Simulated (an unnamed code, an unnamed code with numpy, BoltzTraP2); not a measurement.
# Band extrema and thermoelectric coefficients of TePb, part 2 of 3

Wanted: the gap, valleys, effective masses and constant-relaxation-time transport of TePb.

unnamed code; DFT PBEsol, scalar-relativistic, plane waves, PAW.

So far, gap on the ground-state mesh (eV): step 2 (a first look on a coarse mesh) 0.665; step 3 (k-mesh 8×8×8, smearing width 0.02 eV) 0.665.

## Step 5: Locating the extrema

An extremum need not lie on a mesh point. Small steps around each candidate give slope and curvature, and a Newton step moves towards the true extremum.

Contents of input.yaml:

```yaml
crystal:
  lattice:
    - [0.0, 3.231, 3.231]
    - [3.231, 0.0, 3.231]
    - [3.231, 3.231, 0.0]
  atoms:
    - { symbol: Te, position: [0.5, 0.5, 0.5] }
    - { symbol: Pb, position: [0.0, 0.0, 0.0] }
kpoints:
  mp_grid: { grid: [8, 8, 8] }
hamiltonian:
  xc: pbesol
scf:
  occupations: { method: gaussian, width: 0.01 }
  n_extra_bands: 8
output:
  eigenvalues: true
  eigenstates:
    kpoints:
      - [0.0, 0.166666667, -0.222222222]
      - [0.0, 0.190722928, -0.198165961]
      - [0.024056261, 0.166666667, -0.198165961]
      - [0.024056261, 0.190722928, -0.222222222]
      - [0.017010345, 0.183677012, -0.188201531]
      - [-0.017010345, 0.183677012, -0.222222222]
      - [0.017010345, 0.200687358, -0.205211877]
      - [-0.017010345, 0.166666667, -0.205211877]
      - [0.034020691, 0.183677012, -0.205211877]
      - [0.0, 0.149656321, -0.205211877]
      - [0.0, 0.142610405, -0.246278483]
      - [-0.024056261, 0.166666667, -0.246278483]
      - [-0.024056261, 0.142610405, -0.222222222]
      - [-0.017010345, 0.149656321, -0.256242913]
      - [0.017010345, 0.149656321, -0.222222222]
      - [-0.017010345, 0.132645976, -0.239232568]
      - [0.017010345, 0.166666667, -0.239232568]
      - [-0.034020691, 0.149656321, -0.239232568]
      - [0.0, 0.183677012, -0.239232568]
checkpoint:
  read: start.run
  write: ck
  compress: false
  write_wavefunctions: false
  write_every: 100000
```

Launch:

```bash
$ dft run input.yaml --threads 4 --pin off --max-ram 9216MiB --backend cpu --events-out ev --progress --plain --runs-dir out
```

Numbers of over 12 decimals in the logs are rounded to 6 here.

Log:

```text
[...]
Crystal: 2 atoms, lattice volume = 67.459 Å³
Basis set: ecut = 420 eV, 1363 PW (Γ)
Bands: 23, of which v1, the nominal top of the filled ones, is band 15 counted from 1 (14 counted from 0)
Symmetry: 48 space group operations
[...]
k-points: 29 of 512
[...]
SCF iter   2: F=-18657.189012 eV  HF=-18657.189012 eV  |F-HF|=2.44e-10  |Δ(HF+E_count)|=   5.17e-8  Δρ=1.77e-6  dr2=1.59e-9  ethr=2.28e-11  ⟨swp⟩=5.9  Hψ=2579  notcnv=0
SCF 1 converged in 2 iterations: F = -18657.189012 eV  dr2 = 1.59e-9
[...]
SCF converged after 2 iterations
Free energy (F): -18657.189012 eV
[...]
Internal energy: -18657.189012 eV  (E = F + TS)
E sigma→0 (E₀):  -18657.189012 eV
Fermi energy:    8.867184 eV
[...]
--- Band table (eV; the first three rows and the last of 29) ---
  k-point 0: bands = [... 11 lower, 2.9211, 7.1976, 7.1976, 7.1976, 12.5912, 12.5912, 12.5912, 14.3139, ... 4 higher]
  k-point 1: bands = [... 11 lower, 2.4870, 7.2372, 7.2372, 7.4369, 11.7988, 11.9962, 11.9962, 14.1178, ... 4 higher]
  k-point 2: bands = [... 11 lower, 1.5118, 7.3608, 7.3608, 7.8770, 10.6079, 10.9672, 10.9672, 14.4161, ... 4 higher]
  k-point 28: bands = [... 11 lower, 0.5501, 4.7320, 4.7320, 8.1897, 10.1739, 13.7137, 13.7137, 15.3517, ... 4 higher]
```

Run time: 1.7 s. Hardware: 4 threads of Intel Xeon Platinum 8259CL at 2.50GHz (Skylake/Cascade Lake), shared host; peak memory 0.42 GiB.

## Step 6: Search between mesh points

input.yaml, the sections that differ from step 5:

```yaml
output:
  eigenvalues: true
  eigenstates:
    kpoints:
      - [0.0, 0.192546918, -0.179820562]
      - [0.0, 0.200565671, -0.171801808]
      - [0.008018754, 0.192546918, -0.171801808]
      - [0.008018754, 0.200565671, -0.179820562]
      - [0.005670115, 0.198217033, -0.168480332]
      - [-0.005670115, 0.198217033, -0.179820562]
      - [0.005670115, 0.203887148, -0.174150447]
      - [-0.005670115, 0.192546918, -0.174150447]
      - [0.01134023, 0.198217033, -0.174150447]
      - [0.0, 0.186876802, -0.174150447]
      - [0.0, 0.184528164, -0.187839316]
      - [-0.008018754, 0.192546918, -0.187839316]
      - [-0.008018754, 0.184528164, -0.179820562]
      - [-0.005670115, 0.186876802, -0.191160792]
      - [0.005670115, 0.186876802, -0.179820562]
      - [-0.005670115, 0.181206687, -0.185490677]
      - [0.005670115, 0.192546918, -0.185490677]
      - [-0.01134023, 0.186876802, -0.185490677]
      - [0.0, 0.198217033, -0.185490677]
# crystal, kpoints, hamiltonian, scf, checkpoint: as in step 5
```

Log:

```text
[...]
Crystal: 2 atoms, lattice volume = 67.459 Å³
Basis set: ecut = 420 eV, 1363 PW (Γ)
Bands: 23, of which v1, the nominal top of the filled ones, is band 15 counted from 1 (14 counted from 0)
Symmetry: 48 space group operations
[...]
k-points: 29 of 512
[...]
--- Band table (eV; the first three rows and the last of 29) ---
  k-point 0: bands = [... 11 lower, 2.9211, 7.1976, 7.1976, 7.1976, 12.5912, 12.5912, 12.5912, 14.3139, ... 4 higher]
  k-point 1: bands = [... 11 lower, 2.4870, 7.2372, 7.2372, 7.4369, 11.7988, 11.9962, 11.9962, 14.1178, ... 4 higher]
  k-point 2: bands = [... 11 lower, 1.5118, 7.3608, 7.3608, 7.8770, 10.6079, 10.9672, 10.9672, 14.4161, ... 4 higher]
  k-point 28: bands = [... 11 lower, 0.5501, 4.7320, 4.7320, 8.1897, 10.1739, 13.7137, 13.7137, 15.3517, ... 4 higher]
[key lines of the parts left out:]
SCF converged after 2 iterations
Free energy (F): -18657.189012 eV
Fermi energy:    8.867184 eV
```

Run time: 1.8 s. Hardware: 4 threads; peak memory 0.42 GiB.

## Step 7: Effective masses

Central differences along 13 directions give the curvature at each extremum. Two step lengths are used, which the caption names.

input.yaml, the sections that differ from step 6:

```yaml
output:
  eigenvalues: true
  eigenstates:
    kpoints:
      - [0.0, 0.0, -0.5]
      - [0.0, 0.004113837, -0.495886163]
      - [0.004113837, 0.0, -0.495886163]
      - [0.004113837, 0.004113837, -0.5]
      - [0.002908922, 0.002908922, -0.494182156]
      - [-0.002908922, 0.002908922, -0.5]
      - [0.002908922, 0.005817844, -0.497091078]
      - [-0.002908922, 0.0, -0.497091078]
      [... 151 more points cut here ...]
# crystal, kpoints, hamiltonian, scf, checkpoint: as in step 6
```

Log:

```text
[...]
Crystal: 2 atoms, lattice volume = 67.459 Å³
Basis set: ecut = 420 eV, 1363 PW (Γ)
Bands: 23, of which v1, the nominal top of the filled ones, is band 15 counted from 1 (14 counted from 0)
Symmetry: 48 space group operations
[...]
k-points: 29 of 512
[...]
SCF iter   2: F=-18657.189012 eV  HF=-18657.189012 eV  |F-HF|=2.44e-10  |Δ(HF+E_count)|=   5.17e-8  Δρ=1.77e-6  dr2=1.59e-9  ethr=2.28e-11  ⟨swp⟩=5.9  Hψ=2579  notcnv=0
SCF 1 converged in 2 iterations: F = -18657.189012 eV  dr2 = 1.59e-9
[...]
SCF converged after 2 iterations
Free energy (F): -18657.189012 eV
[...]
Internal energy: -18657.189012 eV  (E = F + TS)
E sigma→0 (E₀):  -18657.189012 eV
Fermi energy:    8.867184 eV
[...]
--- Band table (eV; the first three rows and the last of 29) ---
  k-point 0: bands = [... 11 lower, 2.9211, 7.1976, 7.1976, 7.1976, 12.5912, 12.5912, 12.5912, 14.3139, ... 4 higher]
  k-point 1: bands = [... 11 lower, 2.4870, 7.2372, 7.2372, 7.4369, 11.7988, 11.9962, 11.9962, 14.1178, ... 4 higher]
  k-point 2: bands = [... 11 lower, 1.5118, 7.3608, 7.3608, 7.8770, 10.6079, 10.9672, 10.9672, 14.4161, ... 4 higher]
  k-point 28: bands = [... 11 lower, 0.5501, 4.7320, 4.7320, 8.1897, 10.1739, 13.7137, 13.7137, 15.3517, ... 4 higher]
```

The job ended after 4.3 s (4 threads; peak memory 0.46 GiB; 16 s of CPU time).

This step gave:

```yaml
gap: 0.665 eV
least_direct_gap_at_the_extrema: 0.665 eV
```

Principal masses from central differences at 0.008 and 0.03 1/Å; none where several bands meet, where no mass tensor could be fitted or where the gap at the point is too small for a parabola. Band extrema:

```csv
band,point,k1,k2,k3,valleys in the zone,degeneracy,E - E_VBM (eV),direct gap there (eV),m1 (m_e),m2 (m_e),m3 (m_e),DOS mass of one valley (m_e),conductivity mass (m_e),non-parabolicity (1/eV)
conduction,L,0,0,-0.5,4,1,0.665,0.665,0.0973,0.0973,0.268,0.136,0.123,1.6
valence,L,0,0,-0.5,4,1,0,0.665,0.0747,0.0747,0.4,0.131,0.102,1.7
valence,Γ-K 0.50,0,0.1882,-0.1865,12,1,-0.1311,1.414,0.077,0.175,3.25,0.353,0.158,1.2
```

Cartesian directions of the cell. Directional masses, by row:

```csv
band,point,branch from the edge,offset from the edge (eV),m along 100 (m_e),m along 010 (m_e),m along 001 (m_e),m along 110 (m_e),m along 101 (m_e),m along 011 (m_e),m along 111 (m_e)
conduction,L,1,0,0.124,0.124,0.124,0.169,0.0972,0.0972,0.104
valence,L,1,0,0.103,0.103,0.103,0.163,0.0747,0.0747,0.082
valence,Γ-K 0.50,1,0,3.29,0.107,0.107,0.207,0.208,0.077,0.114
```

The band alignment (eV, zero at the valence-band maximum):

```csv
,energy (eV)
conduction L,0.67
valence L,0.00
valence Γ-K 0.50,-0.13
```

The refined gap is 0.665 eV, within a few meV of the value on the ground-state mesh. Spin–orbit coupling is left out, and with these heavy atoms it can move the edges and change the masses.

## Step 8: Boltzmann transport at constant relaxation time

Boltzmann transport with one relaxation time: doping only moves the chemical potential, and τ drops out of the Seebeck and Hall coefficients.

This step: DFT PBEsol, scalar-relativistic, plane waves, PAW (unnamed code with numpy post-processing).

This step gave:

```
hole density-of-states mass at 300 K     : 0.378 m_e, all valleys
electron density-of-states mass at 300 K : 0.34 m_e, all valleys; rough where light
gap used                                 : 0.665 eV
```

Rigid bands, constant relaxation time; rows that the mesh does not resolve are left out; x, y and z agree. Transport, by row, the first 40 of 47 rows:

```csv
T (K),"doping (cm^-3, + holes)",mu - E_VBM (eV),S x (uV/K),sigma/tau x (1/(Ω m s)),kappa_e/tau x (W/(m K s)),S² sigma/tau x (W/(m K² s)),"R_H, B along z (cm³/C)",Lorenz number (1e-8 V²/K²),conductivity mass (m_e),minority/majority carriers,mean S with tau ~ 1/DOS (uV/K)
300,-1.00e21,1.089,-50.7,1.04e20,8.00e14,2.67e11,3.29e-4,2.56,0.271,3.00e-21,-9.6
300,-3.00e20,0.9263,-58.7,3.38e19,2.49e14,1.16e11,-0.0108,2.45,0.25,5.40e-18,-19.1
300,-1.00e20,0.8242,-80.8,1.29e19,9.70e13,8.44e10,-0.0444,2.5,0.218,8.30e-16,-16.8
300,-3.00e19,0.7462,-119,4.74e18,3.29e13,6.71e10,-0.178,2.31,0.178,5.70e-14,-49.8
300,-3.00e18,0.6564,-269.6,5.69e17,3.46e12,4.14e10,-1.92,2.02,0.149,1.80e-11,-195.8
300,-1.00e18,0.625,-359.3,1.94e17,1.15e12,2.50e10,-5.81,1.99,0.146,1.80e-10,-285.7
300,-1.00e17,0.5642,-555.5,1.95e16,1.15e11,6.03e9,-58.2,1.97,0.144,1.90e-8,-481.9
300,1.00e17,0.105,596.7,2.08e16,1.87e11,7.42e9,54,2.99,0.135,1.90e-8,496.1
300,1.00e18,0.0444,401.5,2.07e17,1.88e12,3.33e10,5.38,3.02,0.136,1.90e-10,299.8
300,3.00e18,0.0138,313.8,6.10e17,5.64e12,6.00e10,1.78,3.09,0.139,1.90e-11,209.6
300,1.00e19,-0.024,231.8,1.93e18,1.88e13,1.04e11,0.523,3.25,0.146,1.30e-12,119.4
300,3.00e19,-0.0657,185.1,5.24e18,5.39e13,1.80e11,0.165,3.43,0.161,8.80e-14,51.7
300,1.00e20,-0.1174,164,1.52e19,1.35e14,4.08e11,0.0432,2.96,0.186,3.60e-15,-0.7
300,3.00e20,-0.1682,127.1,4.10e19,2.76e14,6.62e11,0.0124,2.25,0.206,1.70e-16,10.1
300,1.00e21,-0.2471,70.2,1.16e20,8.20e14,5.69e11,0.00266,2.37,0.244,2.40e-18,23.9
600,-1.00e21,1.071,-100.4,1.06e20,1.77e15,1.07e12,2.15e-4,2.78,0.266,4.30e-11,-21.5
600,-3.00e20,0.9061,-121.6,3.34e19,5.55e14,4.95e11,-0.00846,2.77,0.253,3.40e-9,-34.9
600,-1.00e20,0.7952,-161,1.24e19,2.00e14,3.21e11,-0.0399,2.68,0.227,8.80e-8,-59.3
600,-3.00e19,0.7038,-226.4,4.14e18,6.42e13,2.12e11,-0.161,2.58,0.204,1.70e-6,-121.3
600,-1.00e19,0.636,-305,1.46e18,2.20e13,1.36e11,-0.512,2.52,0.193,1.90e-5,-200.5
600,-3.00e18,0.5695,-401.9,4.48e17,6.83e12,7.24e10,-1.74,2.54,0.189,2.30e-4,-298
600,-1.00e18,0.5115,-491.5,1.51e17,2.74e12,3.65e10,-5.23,3.03,0.187,0.0021,-389.5
600,-1.00e17,0.4004,-466,2.04e16,4.09e12,4.44e9,-30.2,33.3,-,0.15,-483.9
600,1.00e17,0.3039,589.3,1.96e16,4.29e12,6.82e9,21.2,36.4,-,0.15,284.9
600,1.00e18,0.1933,635.5,1.43e17,3.20e12,5.78e10,4.26,3.72,0.197,0.0022,440.5
600,3.00e18,0.1362,545.6,4.26e17,8.07e12,1.27e11,1.43,3.15,0.198,2.40e-4,352.8
600,1.00e19,0.0729,446.4,1.41e18,2.57e13,2.80e11,0.421,3.05,0.2,2.10e-5,253.3
600,3.00e19,0.0133,361.6,4.13e18,7.26e13,5.39e11,0.135,2.93,0.205,2.20e-6,167.9
600,1.00e20,-0.0563,279.8,1.31e19,2.10e14,1.02e12,0.0363,2.68,0.216,1.70e-7,89.5
600,3.00e20,-0.1269,212.7,3.65e19,5.27e14,1.65e12,0.00998,2.41,0.232,1.50e-8,47.1
600,1.00e21,-0.2216,145.8,1.08e20,1.53e15,2.31e12,0.00174,2.35,0.26,7.10e-10,41.5
900,-1.00e21,1.043,-148,1.08e20,2.76e15,2.37e12,1.66e-4,2.84,0.261,2.20e-7,-38.4
900,-3.00e20,0.8703,-187.6,3.34e19,9.27e14,1.18e12,-0.00588,3.08,0.253,6.90e-6,-61.5
900,-1.00e20,0.747,-241.5,1.18e19,3.33e14,6.91e11,-0.0302,3.13,0.238,1.00e-4,-107.3
900,-3.00e19,0.6354,-320.1,3.75e18,1.12e14,3.85e11,-0.123,3.33,0.226,0.0014,-185.4
900,-1.00e19,0.5449,-390.7,1.31e18,6.12e13,2.00e11,-0.377,5.2,0.218,0.013,-266.7
900,-3.00e18,0.4584,-365.2,4.88e17,8.24e13,6.51e10,-0.892,18.7,-,0.12,-325.6
900,-1.00e18,0.4081,-172.4,3.25e17,1.13e14,9.67e9,-0.869,38.6,-,0.44,-298.1
900,-1.00e17,0.3797,17.9,2.96e17,1.23e14,94500000,-0.485,46,-,0.92,-231.4
900,1.00e17,0.3733,65.5,2.95e17,1.23e14,1.27e9,-0.369,46.4,-,0.92,-209.3
```

Mean of the diagonal. The Seebeck coefficient by p-type doping:

```csv
p-type doping (cm^-3),300 K (μV/K),600 K (μV/K),900 K (μV/K)
1.0e17,597,589,65.5
1.0e18,402,636,265
3.0e18,314,546,486
1.0e19,232,446,532
3.0e19,185,362,458
1.0e20,164,280,362
3.0e20,127,213,279
1.0e21,70.2,146,197
```

The density of states has structure finer than the step of the table below, so its rows give means over 0.1 eV, whole bins alone (the curve runs from -1.5 to 2.16 eV). Peaks (eV: height): -1.34: 1.97, -0.46: 3.14, 1.60: 2.01.

The density of states by energy, zero at the valence-band maximum; means over each step:

```csv
energy (eV),density of states (states/eV/cell)
-1.4,1.85
-1.3,1.87
-1.2,1.76
-1.1,1.77
-1.0,1.78
-0.9,1.75
-0.8,1.52
-0.7,1.26
-0.6,1.50
-0.5,2.28
-0.4,2.25
-0.3,1.18
-0.2,0.568
-0.1,0.0763
0.0,0.00680
0.1,0
0.2,0
0.3,0
0.4,0
0.5,0
0.6,0
0.7,0.0173
0.8,0.0673
0.9,0.153
1.0,0.262
1.1,0.475
1.2,0.726
1.3,1.31
1.4,1.65
1.5,1.80
1.6,1.90
1.7,1.73
1.8,1.51
1.9,1.40
2.0,1.33
2.1,1.29
```

The hot, lightly doped rows show conduction by both carriers. Its onset is set by the gap, which a semilocal level does not get right.

Settings: bands on 18×18×18 points, 1247 star functions (5 a point), sums on 108×108×108; no shift of the gap.

The thermal density-of-states mass of electrons, 0.34 mₑ, agrees with 0.34 mₑ from the curvature and the valley count.

(Continued in part 3 of 3.)

[Launcher and loader lines and one remark on files are left out of these logs.]

[Logs are printed without paths, hosts, clocks, repeated set-up lines and the standing remarks that a program may print on its own settings, such as how far it seeks lower states.]

[Hosts, paths, dates, database ids (printed as entryN), source tags and the programs' standing remarks are cut or masked in the printed files.]
